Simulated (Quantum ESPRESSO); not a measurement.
# How the Hubbard U moves the magnetism of PrS, part 3 of 3

How much do the magnetic results of PrS hang on the Hubbard U?

Quantum ESPRESSO 7.5; PBE; plane waves with SSSP 1.3 efficiency PBE potentials, no spin-orbit coupling (settings of the first rung).

So far, largest spin moment in the atom's sphere (μB): step 2 (rung 1, start ferro +) 2.15; step 8 (rung 4, start ferro +) 2.18; step 9 (rung 4, start antiferro q=(0,1/2,1/2) +-) 2.29; step 10 (rung 5, start ferro +) 2.16; step 11 (rung 5, start antiferro q=(0,1/2,1/2) +-) 2.39.

**12. Rung 6, start ferro +**

Level of this step: PBE with U = 7.5 eV on Pr f (atomic projectors); plane waves with SSSP 1.3 efficiency PBE potentials, no spin-orbit coupling (Quantum ESPRESSO).

pw.in

```
&CONTROL
  calculation = 'scf'
  prefix = 'pwscf'
  outdir = './tmp'
  pseudo_dir = './pseudo'
  disk_io = 'nowf'
  tprnfor = .true.
  tstress = .true.
/
&SYSTEM
  ibrav = 0
  nat = 2
  ntyp = 2
  ecutwfc = 50
  ecutrho = 400
  nbnd = 17
  occupations = 'smearing'
  smearing = 'fd'
  degauss = 0.00734986
  nspin = 2
  starting_magnetization(1) = 0.1538
  starting_magnetization(2) = 0
/
&ELECTRONS
  conv_thr = 4d-09
  electron_maxstep = 150
  mixing_beta = 0.3
/
ATOMIC_SPECIES
Pr    140.9077 Pr.paw.z_13.atompaw.wentzcovitch.v1.2.upf
S      32.0600 s_pbe_v1.4.uspp.F.UPF
CELL_PARAMETERS bohr
   0.0000000000    5.4170889089    5.4170889089
   5.4170889089    0.0000000000    5.4170889089
   5.4170889089    5.4170889089    0.0000000000
ATOMIC_POSITIONS crystal
Pr      0.0000000000    0.0000000000    0.0000000000
S       0.5000000000    0.5000000000    0.5000000000
K_POINTS automatic
6 6 6 0 0 0
HUBBARD {atomic}
U Pr-4f 7.5000
```

The run is started by

```bash
OMP_NUM_THREADS=1 mpirun -n 2 pw.x -nk 2 -in pw.in > pw.out
```

What it wrote:

```text
     [... lines left out ...]
Program PWSCF v.7.5 starts
     [... lines left out ...]
     number of atoms/cell      =            2
     [... lines left out ...]
     number of electrons       =        19.00
     number of Kohn-Sham states=           17
     kinetic-energy cutoff     =      50.0000  Ry
     charge density cutoff     =     400.0000  Ry
     scf convergence threshold =      4.0E-09
     [... lines left out ...]
     48 Sym. Ops., with inversion, found
     [... lines left out ...]
     number of k points=    16  Fermi-Dirac smearing, width (Ry)=  0.0073
     [... lines left out ...]
     iteration # 29     ecut=    50.00 Ry     beta= 0.30
     [... lines left out ...]
[key lines of the parts left out:]
total energy              =    -532.33754023 Ry
total magnetization       =     2.36 Bohr mag/cell
```

Wall time 72 s (2 MPI ranks of Arm Neoverse V2, shared host); peak memory 0.56 GiB.

Residual by cycle:

cycle, log10 residual and a bar from the least value:
```
        1        0.6 ##########################
        3        0.7 ##########################
        6        1.4 ##############################
        8        0.3 ########################
       11        0.8 ###########################
       13        0.3 ########################
       16       -0.2 #####################
       18        0.2 #######################
       21       -0.2 #####################
       23       -1.2 ###############
       26       -3.2 ####
       28       -3.9
```

The run was cut off at its time limit.

After 28 cycles the residual stands at 1.2e-4.

**13. Rung 6, start antiferro q=(0,1/2,1/2) +-**

pw.in

```
&CONTROL
  calculation = 'scf'
  prefix = 'pwscf'
  outdir = './tmp'
  pseudo_dir = './pseudo'
  disk_io = 'nowf'
  tprnfor = .true.
  tstress = .true.
/
&SYSTEM
  ibrav = 0
  nat = 4
  ntyp = 3
  ecutwfc = 50
  ecutrho = 400
  nbnd = 27
  occupations = 'smearing'
  smearing = 'fd'
  degauss = 0.00734986
  nspin = 2
  starting_magnetization(1) = 0.1538
  starting_magnetization(2) = -0.1538
  starting_magnetization(3) = 0
/
&ELECTRONS
  conv_thr = 8d-09
  electron_maxstep = 150
  mixing_beta = 0.3
/
ATOMIC_SPECIES
Pr1   140.9077 Pr.paw.z_13.atompaw.wentzcovitch.v1.2.upf
Pr2   140.9077 Pr.paw.z_13.atompaw.wentzcovitch.v1.2.upf
S      32.0600 s_pbe_v1.4.uspp.F.UPF
CELL_PARAMETERS bohr
   0.0000000000    5.4170889089    5.4170889089
  10.8341778177    0.0000000000   10.8341778177
  10.8341778177    5.4170889089    5.4170889089
ATOMIC_POSITIONS crystal
Pr1     0.0000000000    0.0000000000    0.0000000000
Pr2     0.0000000000    0.5000000000    0.0000000000
S       0.5000000000    0.0000000000    0.5000000000
S       0.5000000000    0.5000000000    0.5000000000
K_POINTS automatic
6 3 6 0 0 0
HUBBARD {atomic}
U Pr1-4f 7.5000
U Pr2-4f 7.5000
```

What it wrote:

```text
     [... lines left out ...]
Program PWSCF v.7.5 starts
     [... lines left out ...]
     number of atoms/cell      =            4
     [... lines left out ...]
     number of electrons       =        38.00
     number of Kohn-Sham states=           27
     kinetic-energy cutoff     =      50.0000  Ry
     charge density cutoff     =     400.0000  Ry
     scf convergence threshold =      8.0E-09
     [... lines left out ...]
     16 Sym. Ops., with inversion, found
     [... lines left out ...]
     number of k points=    20  Fermi-Dirac smearing, width (Ry)=  0.0073
     [... lines left out ...]
     iteration # 21     ecut=    50.00 Ry     beta= 0.30
     [... lines left out ...]
[key lines of the parts left out:]
total energy              =   -1065.21555600 Ry
total magnetization       =     0.85 Bohr mag/cell
```

Elapsed: 3.4 min, on 2 MPI ranks; peak memory 1.1 GiB.

Residual by cycle:

cycle, log10 residual and a bar from the least value:
```
        1        0.9 ####################
        3        1.5 ##############################
        4        1.1 ########################
        6        1.2 ########################
        8        0.8 ##################
       10        0.6 ###############
       11       -0.3 
       13       -0.1 ####
       15       -0.2 ##
       17       -0.2 ##
       18       -0.1 ###
       20        0.6 ###############
```

The run was cut off at its time limit.

After 20 cycles the residual stands at 4.1.

**14. Side by side**

Ladder, by row:

| rung | U | state from the first start | state from the second start | second less first (meV a seeded atom) | moment, first (μB) | moment, second (μB) | CPU time (s) |
| --- | --- | --- | --- | --- | --- | --- | --- |
| 1 | none | ferromagnetic | antiferromagnetic | 97.39 | 2.145 | 2.089 | 1450 |
| 2 | Pr f U 1.5 Dudarev atomic | ferromagnetic | antiferromagnetic | -486.6 | 2.175 | 2.179 | 1186 |
| 3 | Pr f U 3.0 Dudarev atomic | ferromagnetic | antiferromagnetic | -1239 | 2.184 | 2.242 | 1102 |
| 4 | Pr f U 4.5 Dudarev atomic | ferromagnetic | antiferromagnetic | -1296 | 2.177 | 2.292 | 1132 |
| 5 | Pr f U 6.0 Dudarev atomic | ferromagnetic | antiferromagnetic | -2606 | 2.16 | 2.393 | 1133 |

**15. Results**

| Property | Result |
| --- | --- |
| range of the largest moment, first start | 2.15 to 2.18 μB; second start 2.09 to 2.39 μB |
| range of CPU time | 18 min to 24 min |
| range of the energy difference | -2606 to 97.4 meV a seeded atom |

Under a U these runs seem to end in unlike orbital states: the fillings of their corrected shells differ, or their energies lie too far apart for exchange alone. The differences are then no exchange energies, and the ranking says little of the magnetic order. Seeding all runs from one set of occupation matrices is the usual remedy. Open 4f shells have many stationary orbital fillings, so the state need not be the lowest, and spin-only moments miss the orbital part. Energies are free energies at an electronic temperature of 1160 K, which lowers moments and differences where the moments are itinerant.

[Logs and program files are shortened in this print: banners, set-up blocks, solver, clock and traceback lines can be left out without a mark of their own.]

[Logs are printed without paths, hosts, clocks, repeated set-up lines and the standing remarks that a program may print on its own settings, such as how far it seeks lower states.]

[Hosts, paths, dates, database ids (printed as entryN), source tags and the programs' standing remarks are cut or masked in the printed files.]

[Where a cell is said to come from a database of computed structures, the database is the Materials Project.]
